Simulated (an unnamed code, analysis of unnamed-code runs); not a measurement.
# Where V_O (site 2) puts its levels in the gap of TiAl2O5 (Cmcm)

Wanted: the transition levels of a vacancy in TiAl2O5 (Cmcm), from a cell of 64 host atoms with 1 O taken out.

Method: place-levels on LDA runs: charge-transition levels and formation energies with image-charge correction and potential alignment at the atomic sites, in the unnamed code.

**1. The starting structure**

The cell holds 63 atoms: 8 Ti, 16 Al and 39 O. Its edges and angles: a = 7.148 Å, b = 9.270 Å, c = 9.542 Å, α = 90.0°, β = 90.0°, γ = 90.0°. It derives from TiAl2O5 (space group Cmcm). Nearest the centre at fractional (0.250, 0.313, 0.434): Al11 at 1.84 Å, Al42 at 1.84 Å, Al10 at 1.98 Å, Ti2 at 2.11 Å, O48 at 2.48 Å, O17 at 2.48 Å, O29 at 2.53 Å, O24 at 2.54 Å.

As a file:

```xyz
63
Lattice="7.1478 0.0000 0.0000 0.0000 9.2700 0.0000 0.0000 0.0000 9.5420" Properties=species:S:1:pos:R:3 pbc="T T T"
Ti    0.0000    6.3626    2.3855
Ti    1.7870    1.7276    2.3855
Ti    0.0000    2.9075    7.1565
Ti    1.7870    7.5425    7.1565
Al    0.0000    5.9370    9.0034
Al    1.7870    1.3020    9.0034
Al    0.0000    3.3330    0.5386
Al    1.7870    7.9680    0.5386
Al    0.0000    5.9370    5.3097
Al    1.7870    1.3020    5.3097
Al    0.0000    3.3330    4.2324
Al    1.7870    7.9680    4.2324
O     0.0000    7.5332    0.6340
O     1.7870    2.8981    0.6340
O     0.0000    1.7369    8.9080
O     1.7870    6.3719    8.9080
O     0.0000    1.7369    5.4051
O     1.7870    6.3719    5.4051
O     0.0000    7.5332    4.1370
O     0.0000    5.0520    1.1229
O     1.7870    0.4170    1.1229
O     0.0000    4.2180    8.4192
O     1.7870    8.8531    8.4192
O     0.0000    2.4632    2.3855
O     1.7870    7.0982    2.3855
O     0.0000    6.8069    7.1565
O     1.7870    2.1719    7.1565
O     0.0000    5.0520    3.6481
O     1.7870    0.4170    3.6481
O     0.0000    4.2180    5.8939
O     1.7870    8.8531    5.8939
Ti    3.5739    6.3626    2.3855
Ti    5.3609    1.7276    2.3855
Ti    3.5739    2.9075    7.1565
Ti    5.3609    7.5425    7.1565
Al    3.5739    5.9370    9.0034
Al    5.3609    1.3020    9.0034
Al    3.5739    3.3330    0.5386
Al    5.3609    7.9680    0.5386
Al    3.5739    5.9370    5.3097
Al    5.3609    1.3020    5.3097
Al    3.5739    3.3330    4.2324
Al    5.3609    7.9680    4.2324
O     3.5739    7.5332    0.6340
O     5.3609    2.8981    0.6340
O     3.5739    1.7369    8.9080
O     5.3609    6.3719    8.9080
O     3.5739    1.7369    5.4051
O     5.3609    6.3719    5.4051
O     3.5739    7.5332    4.1370
O     5.3609    2.8981    4.1370
O     3.5739    5.0520    1.1229
O     5.3609    0.4170    1.1229
O     3.5739    4.2180    8.4192
O     5.3609    8.8531    8.4192
O     3.5739    2.4632    2.3855
O     5.3609    7.0982    2.3855
O     3.5739    6.8069    7.1565
O     5.3609    2.1719    7.1565
O     3.5739    5.0520    3.6481
O     5.3609    0.4170    3.6481
O     3.5739    4.2180    5.8939
O     5.3609    8.8531    5.8939
```

Screening for the image-charge correction: ε∞ = (4.04, 4.01, 4.42), ε0 = (10.47, 9.50, 23.16), from a response run on this crystal (DFPT, PBEsol) at that run's own cell.

The cell's shortest repeat is 7.1 Å.

**2. The runs of each charge state**

Levels follow from differences of total energies between charge states, each relaxed by itself.

Random displacements of about 0.03 Å break the site symmetry at the start, so that the relaxation can reach a distorted minimum if there is one. Forces are taken at the zone centre alone. The cell holds 1 electron fewer than the neutral one, with a uniform background that keeps it neutral on the whole. The electron count is odd, so at least one spin is unpaired; this run locks the moment at 1 μB.

The sampling was tested on the host first: at the k-points planned (1x1x1 Gamma-centred) its energy lies -0.005 eV an atom from the dense-mesh value, under the bound of 0.02 eV set for this test; that bounds the host's error, not the defect's.

One of the inputs; charge, spin and start change from state to state.

Contents of qp1_M1.relax_smeared/input.yaml:

```yaml
crystal:
  lattice:
    - [3.57390704, 0.0, 0.0]
    - [0.0, 9.27001454, 0.0]
    - [0.0, 0.0, 9.54202635]
  atoms:
    - { symbol: Ti, position: [0.0, 0.68635935, 0.25] }
    - { symbol: Ti, position: [0.5, 0.18635935, 0.25] }
    - { symbol: Ti, position: [0.0, 0.31364065, 0.75] }
    - { symbol: Ti, position: [0.5, 0.81364065, 0.75] }
    - { symbol: Al, position: [0.0, 0.64045022, 0.94355071] }
    - { symbol: Al, position: [0.5, 0.14045022, 0.94355071] }
    - { symbol: Al, position: [0.0, 0.35954978, 0.05644929] }
    - { symbol: Al, position: [0.5, 0.85954978, 0.05644929] }
    - { symbol: Al, position: [0.0, 0.64045022, 0.55644929] }
    - { symbol: Al, position: [0.5, 0.14045022, 0.55644929] }
    - { symbol: Al, position: [0.0, 0.35954978, 0.44355071] }
    - { symbol: Al, position: [0.5, 0.85954978, 0.44355071] }
    - { symbol: O, position: [0.0, 0.81263695, 0.06644794] }
    - { symbol: O, position: [0.5, 0.31263695, 0.06644794] }
    - { symbol: O, position: [0.0, 0.18736305, 0.93355206] }
    - { symbol: O, position: [0.5, 0.68736305, 0.93355206] }
    - { symbol: O, position: [0.0, 0.18736305, 0.56644794] }
    - { symbol: O, position: [0.5, 0.68736305, 0.56644794] }
    - { symbol: O, position: [0.0, 0.81263695, 0.43355206] }
    - { symbol: O, position: [0.5, 0.31263695, 0.43355206] }
    - { symbol: O, position: [0.0, 0.54497918, 0.11767617] }
    - { symbol: O, position: [0.5, 0.04497918, 0.11767617] }
    - { symbol: O, position: [0.0, 0.45502082, 0.88232383] }
    - { symbol: O, position: [0.5, 0.95502082, 0.88232383] }
    - { symbol: O, position: [0.0, 0.26571169, 0.25] }
    - { symbol: O, position: [0.5, 0.76571169, 0.25] }
    - { symbol: O, position: [0.0, 0.73428831, 0.75] }
    - { symbol: O, position: [0.5, 0.23428831, 0.75] }
    - { symbol: O, position: [0.0, 0.54497918, 0.38232383] }
    - { symbol: O, position: [0.5, 0.04497918, 0.38232383] }
    - { symbol: O, position: [0.0, 0.45502082, 0.61767617] }
    - { symbol: O, position: [0.5, 0.95502082, 0.61767617] }
  supercell: [2, 1, 1]
  defects: [{ vacancy: 19 }]
total_charge: 1
basis:
  ecutwfc: 420
  xc_grid: 2
hamiltonian:
  xc: lda
kpoints:
  mp_grid: { grid: [1, 1, 1] }
magnetization:
  spin_polarized: true
  initial_magnetization: 1
  spin_locking: { lock_magnetization: hard }
scf:
  occupations: { method: fermi_dirac, width: 0.01 }
  max_iter: 60
output:
  forces: true
  charged_corrections: { epsilon: [4.04, 4.01, 4.42], static_epsilon: [10.47, 9.5, 23.16] }
relax:
  f_tol: 0.01
  max_steps: 80
  random_displacement: { amplitude: 0.03, seed: 7 }
checkpoint:
  write: "../qp1_M1.relax_smeared.run"
  compress: false
  write_wavefunctions: true
  write_every: 100000
```

Launch:

```sh
$ dft run input.yaml --threads 4 --pin off --max-ram 7536MiB --backend cpu --events-out ev --progress --plain --runs-dir out
```

The run of this state that the levels use, under LDA:

Contents of qp1_M1.point/input.yaml:

```yaml
crystal:
  checkpoint: "../qp1_M1.relax_smeared.run"
  host: checkpoint
total_charge: 1
basis:
  ecutwfc: 420
  xc_grid: 2
hamiltonian:
  xc: lda
kpoints:
  mp_grid: { grid: [1, 1, 1] }
magnetization:
  spin_polarized: true
  initial_magnetization: 1
  spin_locking: { lock_magnetization: hard }
scf:
  occupations: { method: fermi_dirac, width: 0.01 }
  max_iter: 60
output:
  forces: true
  eigenvalues: true
  charged_corrections:
    epsilon: [4.04, 4.01, 4.42]
    static_epsilon: [10.47, 9.5, 23.16]
    defect_position: [0.25, 0.312637, 0.433552]
  eigenstates: { localisation: true }
  populations: true
  efg: {}
checkpoint:
  write: "../qp1_M1.point.run"
  compress: false
  write_wavefunctions: false
  write_every: 100000
```

Relaxations under LDA at the zone centre alone; times on 4 threads of Intel Xeon Platinum 8488C (Sapphire Rapids), shared host:

```csv
charge,moment (μB),occupations,outcome,steps,largest displacement against the far atoms (Å),time
+1,1,fermi-dirac,converged,6,0.17,29 s
0,0,fermi-dirac,converged,6,0.06,12 s
0,2,fermi-dirac,converged,6,0.16,33 s
```

Single points under LDA at the zone centre alone; times on 4 threads of Intel Xeon Platinum 8488C (Sapphire Rapids), shared host:

```csv
charge,moment (μB),occupations,outcome,time
+1,1,fermi-dirac,converged,15 s
0,0,fermi-dirac,converged,3.9 s
0,2,fermi-dirac,converged,15 s
```

Distances (Å) from the ideal centre to the nearest atoms after relaxation with LDA:

```csv
charge,moment (μB),1.,2.,3.,4.,5.,6.
0,0,Al 1.81,Al 1.82,Al 2.04,Ti 2.08,O 2.44,O 2.45
0,2,Al 1.91,Al 1.91,Ti 2.14,Al 2.14,O 2.36,O 2.36
+1,1,Al 1.91,Al 1.91,Al 2.15,Ti 2.16,O 2.36,O 2.36
```

**3. Levels against the band edges, LDA**

A charged cell interacts with its images and the background, and its potential has another zero than the host's. place-levels removes the first by a point-charge model, screened by the static dielectric constant since the ions have relaxed around the charge, and the second by comparing potentials at atoms far from the defect.

The host is a run of the defect-free crystal in the same cutoffs, grids and k-points, so that basis and sampling errors cancel in part in the differences. Its band edges come from a run of the primitive cell that searches the zone for them. The host is run in a cell of 32 atoms on a matching mesh. Chemical potentials are energies per atom of O (O2 molecule), run with the same functional and cutoff.

Contents of levels.point.yaml:

```yaml
host:
  run: host.point.run
  levels_from: { run: edges.point.run }
states: [qp1_M1.point.run, q0.point.run, q0_M2.point.run]
geometry_from:
  qp1_M1.point.run: qp1_M1.relax_smeared.run
  q0.point.run: q0.relax_smeared.run
  q0_M2.point.run: q0_M2.relax_smeared.run
  host.point.run: host.relax.run
chemical_potentials:
  O:
    energy: -552.351713
    dataset: "<sha256 of the dataset>"
epsilon: [4.04, 4.01, 4.42]
static_epsilon: [10.47, 9.5, 23.16]
vertical:
  - { from: qp1_M1.point.run, to: qp1_M1.point_neutral.run }
```

Launch:

```sh
$ dft place-levels levels.point.yaml -- --threads 4 --pin off --max-ram 7536MiB
```

Log:

```text
[... repeated set-up lines and file paths are left out, and long positions are rounded to six places ...]
(+1/0) 2.657 eV above the valence edge, 0.341 eV under the conduction edge
formation energy of charge +1: +4.270 eV with the Fermi level at the valence edge
formation energy of charge 0: +6.927 eV with the Fermi level at the valence edge
vertical +1 to 0: no energy, since no alignment is typed
  the change from vertical[0].from (qp1_M1.point.run) to vertical[0].to (qp1_M1.point_neutral.run): by its potential at epsilon [4.04, 4.01, 4.42] it stands at 0.250 0.292 0.403, with an rms radius of about 3.8 Å (2.0 2.1 2.5 Å across the planes of the cell's [...]
  edges by lda of host.levels_from (edges.point.run), its mesh sampled to repeats of 28.59 Å (the valence edge -0.005 eV and the conduction edge -0.029 eV from those of the host's own run), gap 2.998 eV; the host is sampled to repeats of 7.15 Å
  the defect's cells are sampled to repeats of 7.15 Å, like sampling
  charge +1: -49570.0261 eV with its correction of +0.009 eV, at epsilon [10.47, 9.5, 23.16], aligned at sites: -0.1620 eV, mean over 46 atomic sites at or beyond 3.57 Å from the host's site at [0.2500, 0.3127, 0.4330] by the defect at [0.2500, 0.3126, [...]
  charge 0: +0.000 eV for its dipole among its images, +0.024 omitted
  charge 0: states[2] (q0_M2.point.run) stands 0.308 eV higher, with a moment of 2.00 μB against 0.00
  of states[0] (qp1_M1.point.run): it parts from the run at its places by a charge that spreads by about 2 Å along one vector (1.2 Å or more is wide), by its potential at epsilon [4.04, 4.01, 4.42], taken for that of held ions (one typed too small widens it), [...]
  of states[1] (q0.point.run): its only k-point is the zone centre, where a defect's energies can be off by tenths of an eV or more: see "From the zone centre to a mesh" in the quickstart; [...]
  of states[2] (q0_M2.point.run): its only k-point is the zone centre, where a defect's energies can be off by tenths of an eV or more: see "From the zone centre to a mesh" in the quickstart; [...]
  of vertical[0].from (qp1_M1.point.run): its only k-point is the zone centre, where a defect's energies can be off by tenths of an eV or more: see "From the zone centre to a mesh" in the quickstart; [...]
  vertical[0].to (qp1_M1.point_neutral.run): levels filled in part (TS 0.016 eV): its energy is of no whole electron's
  of vertical[0].to (qp1_M1.point_neutral.run): its only k-point is the zone centre, where a defect's energies can be off by tenths of an eV or more: see "From the zone centre to a mesh" in the quickstart; [...]
```

The job ended after 0.23 s (4 threads of Intel Xeon Platinum 8488C (Sapphire Rapids), shared host).

Levels between the charges placed, in eV above the valence top:

```csv
,gap (eV),(+1/0)
LDA,3.00,2.66
```

Corrections by state:

```csv
charge,moment (μB),image terms and alignment (eV),band filling (eV),ε used,"over the lowest of its charge, as the program ranks them, band filling apart (eV)"
+1,1.0,0.009,-,"principal values (9.50, 10.47, 23.16)",0.000
0,0.0,0.000,-,-,0.000
0,2.0,0.000,-,-,0.308
```

The charged structures listed were also run neutral, and place-levels reads from each pair, by the potential or the spins, how wide the charge is by which they differ; that can be the carrier of either run.

```csv
charge,rms radius (Å),spread where it is widest against the cell (Å),wide from (Å),reading
+1,3.8,1.99,1.24,wide
```

The neutral runs of these pairs need not share the spin of the lowest neutral state, and very wide values only mean spread over the cell.

From the program's caveats on the states, each cut to its opening words:

- charge +1 (1 μB): it parts from the run at its places by a charge that spreads by about 2 Å along one vector (1.2 Å or more is wide), by its potential at epsilon [4.04, 4.01, [...]
- charge +1 (1 μB), 0, 0 (2 μB): its only k-point is the zone centre, where a defect's energies can be off by tenths of an eV or more
- charge +1 (1 μB): its displacements don't fall off away from the defect: farther atoms stand 0.033 Å off the host's places
- charge +1 (1 μB), 0 (2 μB): flagged: stability check not made
- charge 0: its displacements don't fall off away from the defect: farther atoms stand 0.013 Å off the host's places
- charge 0 (2 μB): its alignment with the host at atomic sites is doubtful: the mean over the far sites moves by -0.0604 eV from their farther parts to their nearer, more than [...]
- charge 0 (2 μB): its displacements don't fall off away from the defect: farther atoms stand 0.043 Å off the host's places

Chemical potentials of the elements' reference phases, run alike. Formation energy by charge state (elemental references; gap 3.00 eV):

```csv
charge,at valence top (eV),at conduction bottom (eV),correction included (eV)
+1,4.27,7.27,0.01
0,6.93,6.93,0.00
```

```json
{"Fermi level (eV)": "0.00", "lowest formation energy (eV)": "4.27"}
{"Fermi level (eV)": "0.27", "lowest formation energy (eV)": "4.54"}
{"Fermi level (eV)": "0.54", "lowest formation energy (eV)": "4.81"}
{"Fermi level (eV)": "0.82", "lowest formation energy (eV)": "5.09"}
{"Fermi level (eV)": "1.09", "lowest formation energy (eV)": "5.36"}
{"Fermi level (eV)": "1.36", "lowest formation energy (eV)": "5.63"}
{"Fermi level (eV)": "1.64", "lowest formation energy (eV)": "5.91"}
{"Fermi level (eV)": "1.91", "lowest formation energy (eV)": "6.18"}
{"Fermi level (eV)": "2.18", "lowest formation energy (eV)": "6.45"}
{"Fermi level (eV)": "2.45", "lowest formation energy (eV)": "6.72"}
{"Fermi level (eV)": "2.73", "lowest formation energy (eV)": "6.93"}
{"Fermi level (eV)": "3.00", "lowest formation energy (eV)": "6.93"}
```

**4. Outcome**

```
gap of the host                                                             : 3.00 eV (LDA)
level (plus 1/0)                                                            : 2.66 eV above the valence top
lowest of the charges placed, just above the valence top (0.02 eV)          : +1
lowest of the charges placed, just below the conduction bottom (0.02 eV)    : 0
lowest formation energy at mid-gap of the charges run, elemental references : 5.77 eV
```

Of the charges placed (0 and +1), the lowest changes at 2.66 eV (+1/0) above the valence top, in a gap of 3.00 eV. Charges above +1 and below 0 were not placed, so these runs say nothing of levels that involve them. States placed: +1 at 1 μB; 0 at 0 μB and 2 μB. Other spin states or structures, where not listed, weren't placed. The program doubts the alignment of potentials for at least one state, a sign that the cell is small. Limits: sampling at the zone centre alone can move energies of charged and open-shell states by tenths of an eV or more in cells of this size; the images are only 7.1 Å apart; LDA makes the gap too small and tends to spread out bound carriers; where a gas molecule sets a chemical potential or the host's formation energy, its binding is uncorrected.

[Logs are printed without paths, hosts, clocks, repeated set-up lines and the standing remarks that a program may print on its own settings, such as how far it seeks lower states.]

[Hosts, paths, dates, database ids (printed as entryN), source tags and the programs' standing remarks are cut or masked in the printed files.]

[Where a table of states has a column of steps, it counts the stored structures, which are thinned; the runs took as many ionic steps or more.]

[A defect's name tells the site on which it was built; relaxed atoms can leave that site.]

[For some hosts the program warned that the k-mesh of the response run may be too coarse for force constants and the static dielectric constant; such warnings are not shown here.]
